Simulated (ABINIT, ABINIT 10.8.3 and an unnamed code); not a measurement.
**Do two plane-wave codes agree on KCaCl3 (Pm-3m)?**

Aim: repeat a many-body step on KCaCl3 (Pm-3m) in a second program.

Program: ABINIT 10.8.3 and the unnamed code. Level of theory: PBEsol and many-body steps on it, plane waves. Results are calculated unless marked as measured.

**1. Set-up**

It takes space group Pm-3m (No. 221, cubic). The conventional cell has a = 5.394 Å, b = 5.394 Å, c = 5.394 Å, α = 90.00°, β = 90.00°, γ = 90.00°. Nearest to K lie 12 Cl at 3.81 Å. Ca has 6 Cl at 2.70 Å nearest. Cl has 2 Ca at 2.70 Å and 4 K at 3.81 Å nearest. Farther neighbours and most contacts between anions are not listed.

The cell and positions are those that the Materials Project relaxed with its own functionals (PBE, PBE+U or r2SCAN), kept fixed.

**2. Empty states on the mesh, 2×2×2 mesh, 300 bands**

This step: ABINIT 10.8.3; DFT, PBEsol, plane waves, norm-conserving pseudopotentials.

The sums over transitions need many empty states on a uniform mesh; this step solves for them.

File run.abi:

```
acell 3*1.0 Angstrom
rprim 
  5.393523000000 0.000000000000 0.000000000000
  0.000000000000 5.393523000000 0.000000000000
  0.000000000000 0.000000000000 5.393523000000
ntypat 3
znucl 19 20 17
natom 5
typat 1 2 3 3 3
xred 
  0.000000000000 0.000000000000 0.000000000000
  0.500000000000 0.500000000000 0.500000000000
  0.000000000000 0.500000000000 0.500000000000
  0.500000000000 0.000000000000 0.500000000000
  0.500000000000 0.500000000000 0.000000000000
pp_dirpath "pseudos"
pseudos "K.upf, Ca.upf, Cl.upf"
ecut 33
ngkpt 2 2 2
nshiftk 1
shiftk 0 0 0
kptopt 1
chksymbreak 0
iscf -2
irdden 1
istwfk *1
nband 300
nbdbuf 26
tolwfr 1e-09
nstep 60
prtvol 0
indata_prefix "in"
outdata_prefix "out"
tmpdata_prefix "tmp"
```

On the command line:

```sh
> OMP_NUM_THREADS=1 mpirun -n 4 abinit run.abi > log
```

Numbers of over 12 decimals in the logs are rounded to 6 here.

The log of the run:

```text
.Version 10.8.3 of ABINIT. v10.8.2 released Aug 2026.

 Symmetries : space group Pm -3 m (#221); Bravais cP (primitive cubic)
[... echo of the input left out ...]
== DATASET  1 ==================================================================
-   mpi_nproc: 4, omp_nthreads: 1 (-1 if OMP is not activated)

--- !DatasetInfo
iteration_state: {dtset: 1, }
dimensions: {natom: 5, nkpt: 4, mband: 300, nsppol: 1, nspinor: 1, nspden: 1, mpw: 9627, }
cutoff_energies: {ecut:  33.0, pawecutdg:  -1.0, }
[...]
2.87360    2.87762    2.87762    2.88919    2.89514    2.89514    2.89514    2.93506
   2.93506    2.93506    2.94290    2.94290    2.94290    3.01049    3.01178    3.01373
   3.02041    3.02271    3.02733    3.03034
 prteigrs : prtvol=0 or 1, do not print more k-points.

== END DATASET(S) ==============================================================
================================================================================

 -outvars: echo values of variables after computation  --------
            nband         300
             nkpt           4
          spgroup         221
 [... the other variables as echoed above ...]

 Calculation completed.
```

Elapsed: 4 min, on 4 MPI ranks of Arm Neoverse N1, shared host; peak memory 0.55 GiB; 16 min of CPU time.

This step gave:

```yaml
gap: 4.647 eV
k_of_the_valence_top: 0.5, 0.5, 0.5
k_of_the_conduction_bottom: 0, 0, 0
least_direct_gap: 4.936 eV
k_points_computed: 4
lowest_point_of_the_top_converged_band_above_the_valence_top: 74.1369 eV
```

On this mesh the gap is 4.647 eV.

The density comes from a self-consistent run that is not shown.

**3. Screening, 2×2×2 mesh, 123 bands, screening to 114.3 eV**

The RPA dielectric matrix is built and inverted for each q.

This step: RPA screening on PBEsol, plane waves, norm-conserving pseudopotentials.

run.abi: that of step 2 with these lines changed.

```diff
@@ -23,10 +23,11 @@
 chksymbreak 0
-iscf -2
-irdden 1
 istwfk *1
-nband 300
-nbdbuf 26
-tolwfr 1e-09
-nstep 60
-prtvol 0
+occopt 1
+irdwfk 1
+optdriver 3
+nband 123
+ecuteps 4.2
+inclvkb 2
+awtr 1
+symchi 1
 indata_prefix "in"
```

The log of the run:

```text
.Version 10.8.3 of ABINIT. v10.8.2 released Aug 2026.

 Symmetries : space group Pm -3 m (#221); Bravais cP (primitive cubic)
[... echo of the input left out ...]
== DATASET  1 ==================================================================
-   mpi_nproc: 4, omp_nthreads: 1 (-1 if OMP is not activated)

--- !DatasetInfo
iteration_state: {dtset: 1, }
dimensions: {natom: 5, nkpt: 4, mband: 123, nsppol: 1, nspinor: 1, nspden: 1, mpw: 9627, }
cutoff_energies: {ecut:  33.0, pawecutdg:  -1.0, }
electrons: {nelect:   4.00000000E+01, charge:   0.00000000E+00, occopt:   1.00000000E+00, tsmear:   1.00000000E-02, }

 SCREENING: Calculation of the susceptibility and dielectric matrices

 Based on a program developped by R.W. Godby, V. Olevano, G. Onida, and L. Reining.
 Incorporated in ABINIT by V. Olevano, G.-M. Rignanese, and M. Torrent.
.Using double precision arithmetic ; gwpc =  8

[... cell and pseudopotentials left out ...]
--------------------------------------------------------------------------------

 ==== K-mesh for the wavefunctions ====
 Number of points in the irreducible wedge :     4
[... list of points left out ...]
 Together with 48 symmetry operations and time-reversal symmetry
 yields     8 points in the full Brillouin Zone.

 ==== Q-mesh for the screening function ====
 Number of points in the irreducible wedge :     4
[... list of points left out ...]
 Together with 48 symmetry operations and time-reversal symmetry
 yields     8 points in the full Brillouin Zone.

 setmesh: FFT mesh size selected  =    36x   36x   36
          total number of points  =        46656

 vcoul_init : cutoff-mode = AUXILIARY_FUNCTION
 q-points for optical limit:   1
     1)      0.000010    0.000020    0.000030

- screening: taking advantage of time-reversal symmetry
- Maximum band index for partially occupied states nbvw = 20
- Remaining bands to be divided among processors   nbcw = 103
- Number of bands treated by each node ~25

 Number of electrons calculated from density =   40.0000; Expected =   40.0000
 average of density, n =  0.037779
 r_s =    1.8488
 omega_plasma =   18.7490 [eV]

 calculating chi0 at frequencies [eV] :
  1    0.000000E+00    0.000000E+00
  2    0.000000E+00    1.874902E+01

--------------------------------------------------------------------------------
  q-point number  1        q = ( 0.000000, 0.000000, 0.000000) [r.l.u.]
--------------------------------------------------------------------------------
[... chi0 elements left out ...]
 For q-point:  0.000010 0.000020 0.000030
  dielectric constant =   2.5479
  dielectric constant without local fields =   2.9960

  Average fulfillment of the sum rule on Im[epsilon] for q-point    1 :     58.77  [%]
[... wings left out ...]
  q-point number  2        q = ( 0.500000, 0.000000, 0.000000) [r.l.u.]
--------------------------------------------------------------------------------
[... chi0 elements left out ...]
  Average fulfillment of the sum rule on Im[epsilon] for q-point    2 :     65.01  [%]

 [... 2 further q-points ...]
```

It took 49 s on 4 MPI ranks; peak memory 1.2 GiB.

Numbers from this step:

- ε∞ with local fields, on this mesh, along the program's q direction: 2.548
- the same without local fields: 2.996
- plasma frequency: 18.75 eV
- plane waves in the screening matrix: 461

Local fields lower ε∞ by 15 %. On a Γ-centred mesh this coarse the value itself is usually too large, while a short band sum pulls it down.

**4. ABINIT, norm-conserving, Godby-Needs plasmon pole**

The self-energy is evaluated for the states that the input lists, and the levels follow from it, in one-shot runs by the linearised quasiparticle equation.

This step: G0W0 on PBEsol, plane waves, norm-conserving pseudopotentials.

run.abi: that of step 3 with these lines changed.

```diff
@@ -26,8 +26,17 @@
 irdwfk 1
-optdriver 3
+optdriver 4
 nband 123
+gwcalctyp 0
+ecutsigx 33
+symsigma 1
+nkptgw 2
+kptgw 
+  0.5000000000 0.5000000000 0.5000000000
+  0.0000000000 0.0000000000 0.0000000000
+bdgw 
+  18 24
+  18 24
 ecuteps 4.2
-inclvkb 2
-awtr 1
-symchi 1
+irdscr 1
+ppmodel 1
 indata_prefix "in"
```

The log of the run:

```text
.Version 10.8.3 of ABINIT. v10.8.2 released Aug 2026.

 Symmetries : space group Pm -3 m (#221); Bravais cP (primitive cubic)
[... echo of the input left out ...]
== DATASET  1 ==================================================================
-   mpi_nproc: 4, omp_nthreads: 1 (-1 if OMP is not activated)

--- !DatasetInfo
iteration_state: {dtset: 1, }
dimensions: {natom: 5, nkpt: 4, mband: 123, nsppol: 1, nspinor: 1, nspden: 1, mpw: 9627, }
cutoff_energies: {ecut:  33.0, pawecutdg:  -1.0, }
electrons: {nelect:   4.00000000E+01, charge:   0.00000000E+00, occopt:   1.00000000E+00, tsmear:   1.00000000E-02, }

 SIGMA: Calculation of the GW corrections

 Based on a program developped by R.W. Godby, V. Olevano, G. Onida, and L. Reining.
 Incorporated in ABINIT by V. Olevano, G.-M. Rignanese, and M. Torrent.
.Using double precision arithmetic ; gwpc =  8

[... cell and pseudopotentials left out ...]
--------------------------------------------------------------------------------

 ==== K-mesh for the wavefunctions ====
 Number of points in the irreducible wedge :     4
[... list of points left out ...]
 Together with 48 symmetry operations and time-reversal symmetry
 yields     8 points in the full Brillouin Zone.

 ==== Q-mesh for screening function ====
 Number of points in the irreducible wedge :     4
[... list of points left out ...]
 Together with 48 symmetry operations and time-reversal symmetry
 yields     8 points in the full Brillouin Zone.

 vcoul_init : cutoff-mode = AUXILIARY_FUNCTION
 q-points for optical limit:   1
     1)      0.000010    0.000020    0.000030
 setmesh: FFT mesh size selected  =    54x   54x   54
          total number of points  =       157464

 Number of electrons calculated from density =   40.0000; Expected =   40.0000
 average of density, n =  0.037779
 r_s =    1.8488
 omega_plasma =   18.7490 [eV]

 === KS Band Gaps ===
  >>>> For spin  1
   Minimum direct gap =   4.9356 [eV], located at k-point      :   0.0000  0.0000  0.0000
   Fundamental gap    =   4.6466 [eV], Top of valence bands at :   0.5000  0.5000  0.5000
                                       Bottom of conduction at :   0.0000  0.0000  0.0000
 SIGMA fundamental parameters:
 PLASMON POLE MODEL  1
 number of plane-waves for SigmaX                 9627
 number of plane-waves for SigmaC and W            461
 number of plane-waves for wavefunctions          9627
 number of bands                                   123
 number of independent spin polarizations            1
 number of spinorial components                      1
 number of k-points in IBZ                           4
 number of q-points in IBZ                           4
 number of symmetry operations                      48
 number of k-points in BZ                            8
 number of q-points in BZ                            8
 number of frequencies for dSigma/dE                 9
 frequency step for dSigma/dE [eV]                0.25
 number of omega for Sigma on real axis              0
 max omega for Sigma on real axis  [eV]           0.00
 zcut for avoiding poles [eV]                     0.10

 EPSILON^-1 parameters (SCR file):
 dimension of the eps^-1 matrix on file            461
 dimension of the eps^-1 matrix used               461
 number of plane-waves for wavefunctions          9627
 number of bands                                   123
 number of q-points in IBZ                           4
 number of frequencies                               2
 number of real frequencies                          1
 number of imag frequencies                          1

 matrix elements of self-energy operator (all in [eV])

 Perturbative Calculation

--- !SelfEnergy_ee
iteration_state: {dtset: 1, }
kpoint     : [   0.500,    0.500,    0.500, ]
spin       : 1
KS_gap     :    6.260
QP_gap     :    8.830
Delta_QP_KS:    2.569
data: !SigmaeeData |
     Band     E0 <VxcDFT>   SigX SigC(E0)      Z dSigC/dE  Sig(E)    E-E0       E
       18  -0.113 -14.235 -18.503   2.467   0.805  -0.242 -15.686  -1.451  -1.564
       19  -0.113 -14.235 -18.503   2.467   0.805  -0.242 -15.686  -1.451  -1.564
       20  -0.113 -14.235 -18.503   2.467   0.805  -0.242 -15.686  -1.451  -1.564
       21   6.148  -6.512  -2.560  -2.668   0.871  -0.148  -5.393   1.118   7.266
       22   7.151  -8.334  -3.719  -2.735   0.862  -0.160  -6.713   1.621   8.772
       23   7.151  -8.334  -3.719  -2.735   0.862  -0.160  -6.713   1.621   8.772
[...]
--- !SelfEnergy_ee
iteration_state: {dtset: 1, }
kpoint     : [   0.000,    0.000,    0.000, ]
spin       : 1
KS_gap     :    4.936
QP_gap     :    7.371
Delta_QP_KS:    2.435
data: !SigmaeeData |
     Band     E0 <VxcDFT>   SigX SigC(E0)      Z dSigC/dE  Sig(E)    E-E0       E
[...]
22   5.431 -11.616  -5.726  -3.042   0.843  -0.187  -9.216   2.399   7.830
       23   5.431 -11.616  -5.726  -3.042   0.843  -0.187  -9.216   2.399   7.830
       24   5.431 -11.616  -5.726  -3.042   0.843  -0.187  -9.216   2.399   7.830

== END DATASET(S) ==============================================================
================================================================================

 -outvars: echo values of variables after computation  --------
           etotal      0.0000000000E+00
            nband         123
             nkpt           4
          spgroup         221
 [... the other variables as echoed above ...]

 Calculation completed.
```

Elapsed: 37 s, on 4 MPI ranks; peak memory 1.3 GiB; 2.5 min of CPU time.

Numbers from this step:

```
G0W0 gap on the points computed              : 7.069 eV
starting gap on the mesh                     : 4.647 eV
k of the valence top                         : 0.5, 0.5, 0.5
k of the conduction bottom                   : 0, 0, 0
Z at the valence top                         : 0.805
Z at the conduction bottom                   : 0.869
least direct G0W0 gap on the computed points : 7.37 eV
```

The gap on the mesh goes from 4.65 eV to 7.07 eV, a correction of +2.42 eV.

**5. Screening, 2×2×2 mesh, 123 bands, screening to 114.3 eV**

This step: RPA screening on PBEsol, plane waves, norm-conserving pseudopotentials.

run.abi: that of step 4 with these lines changed.

```diff
@@ -26,17 +26,14 @@
 irdwfk 1
-optdriver 4
+optdriver 3
 nband 123
-gwcalctyp 0
-ecutsigx 33
-symsigma 1
-nkptgw 2
-kptgw 
-  0.5000000000 0.5000000000 0.5000000000
-  0.0000000000 0.0000000000 0.0000000000
-bdgw 
-  18 24
-  18 24
 ecuteps 4.2
-irdscr 1
-ppmodel 1
+inclvkb 2
+awtr 1
+symchi 1
+gwcalctyp 2
+nfreqre 16
+freqremax 40 eV
+nfreqim 8
+spmeth 1
+nomegasf 120
 indata_prefix "in"
```

The log of the run:

```text
.Version 10.8.3 of ABINIT. v10.8.2 released Aug 2026.

 Symmetries : space group Pm -3 m (#221); Bravais cP (primitive cubic)
[... echo of the input left out ...]
== DATASET  1 ==================================================================
-   mpi_nproc: 4, omp_nthreads: 1 (-1 if OMP is not activated)

--- !DatasetInfo
iteration_state: {dtset: 1, }
dimensions: {natom: 5, nkpt: 4, mband: 123, nsppol: 1, nspinor: 1, nspden: 1, mpw: 9627, }
cutoff_energies: {ecut:  33.0, pawecutdg:  -1.0, }
electrons: {nelect:   4.00000000E+01, charge:   0.00000000E+00, occopt:   1.00000000E+00, tsmear:   1.00000000E-02, }

 SCREENING: Calculation of the susceptibility and dielectric matrices

 Based on a program developped by R.W. Godby, V. Olevano, G. Onida, and L. Reining.
 Incorporated in ABINIT by V. Olevano, G.-M. Rignanese, and M. Torrent.
.Using double precision arithmetic ; gwpc =  8

[... cell and pseudopotentials left out ...]
--------------------------------------------------------------------------------

 ==== K-mesh for the wavefunctions ====
 Number of points in the irreducible wedge :     4
[... list of points left out ...]
 Together with 48 symmetry operations and time-reversal symmetry
 yields     8 points in the full Brillouin Zone.

 ==== Q-mesh for the screening function ====
 Number of points in the irreducible wedge :     4
[... list of points left out ...]
 Together with 48 symmetry operations and time-reversal symmetry
 yields     8 points in the full Brillouin Zone.

 setmesh: FFT mesh size selected  =    36x   36x   36
          total number of points  =        46656

 vcoul_init : cutoff-mode = AUXILIARY_FUNCTION
 q-points for optical limit:   1
     1)      0.000010    0.000020    0.000030

- screening: taking advantage of time-reversal symmetry
- Maximum band index for partially occupied states nbvw = 20
- Remaining bands to be divided among processors   nbcw = 103
- Number of bands treated by each node ~25

 Number of electrons calculated from density =   40.0000; Expected =   40.0000
 average of density, n =  0.037779
 r_s =    1.8488
 omega_plasma =   18.7490 [eV]

 calculating chi0 at frequencies [eV] :
  1    0.000000E+00    0.000000E+00
  2    2.666667E+00    0.000000E+00
  3    5.333333E+00    0.000000E+00
[...]
23    0.000000E+00    4.775048E+01
 24    0.000000E+00    6.723320E+01

--------------------------------------------------------------------------------
  q-point number  1        q = ( 0.000000, 0.000000, 0.000000) [r.l.u.]
--------------------------------------------------------------------------------
[... chi0 elements left out ...]
  [... further frequencies ...]

 No. of calculated frequencies >  15, stop printing
 For q-point:  0.000010 0.000020 0.000030
  dielectric constant =   2.5643
  dielectric constant without local fields =   3.0136

  Average fulfillment of the sum rule on Im[epsilon] for q-point    1 :     58.77  [%]
[... wings left out ...]
  q-point number  2        q = ( 0.500000, 0.000000, 0.000000) [r.l.u.]
--------------------------------------------------------------------------------
[... chi0 elements left out ...]
  [... further frequencies ...]

 No. of calculated frequencies >  15, stop printing
  Average fulfillment of the sum rule on Im[epsilon] for q-point    2 :     65.01  [%]

 [... 2 further q-points ...]
```

The job ended after 75 s (4 MPI ranks; peak memory 2.5 GiB; 5 min of CPU time).

Numbers from this step:

- ε∞ with local fields, on this mesh, along the program's q direction: 2.564
- the same without local fields: 3.014
- plasma frequency: 18.75 eV
- plane waves in the screening matrix: 461

(Continued in part 2 of 2.)

[Paths, hosts, dates, memory and timing lines, banners, echoed tables and standing remarks are left out of the program output.]

[Logs are printed without paths, hosts, clocks, repeated set-up lines and the standing remarks that a program may print on its own settings, such as how far it seeks lower states.]

[Runs of the session that timed out or met a known fault of the program may be left out.]

[Hosts, paths, dates, database ids (printed as entryN), source tags and the programs' standing remarks are cut or masked in the printed files.]

[G0W0 gaps are taken among the corrected bands and points alone; a level outside them can change the order at an edge.]

[Where the unnamed code stands beside ABINIT at settings called matched, ABINIT's density can come from a denser mesh and the files from another edition; pairs whose starting gaps differed by over 0.03 eV were left out, so agreement reads better than it is.]
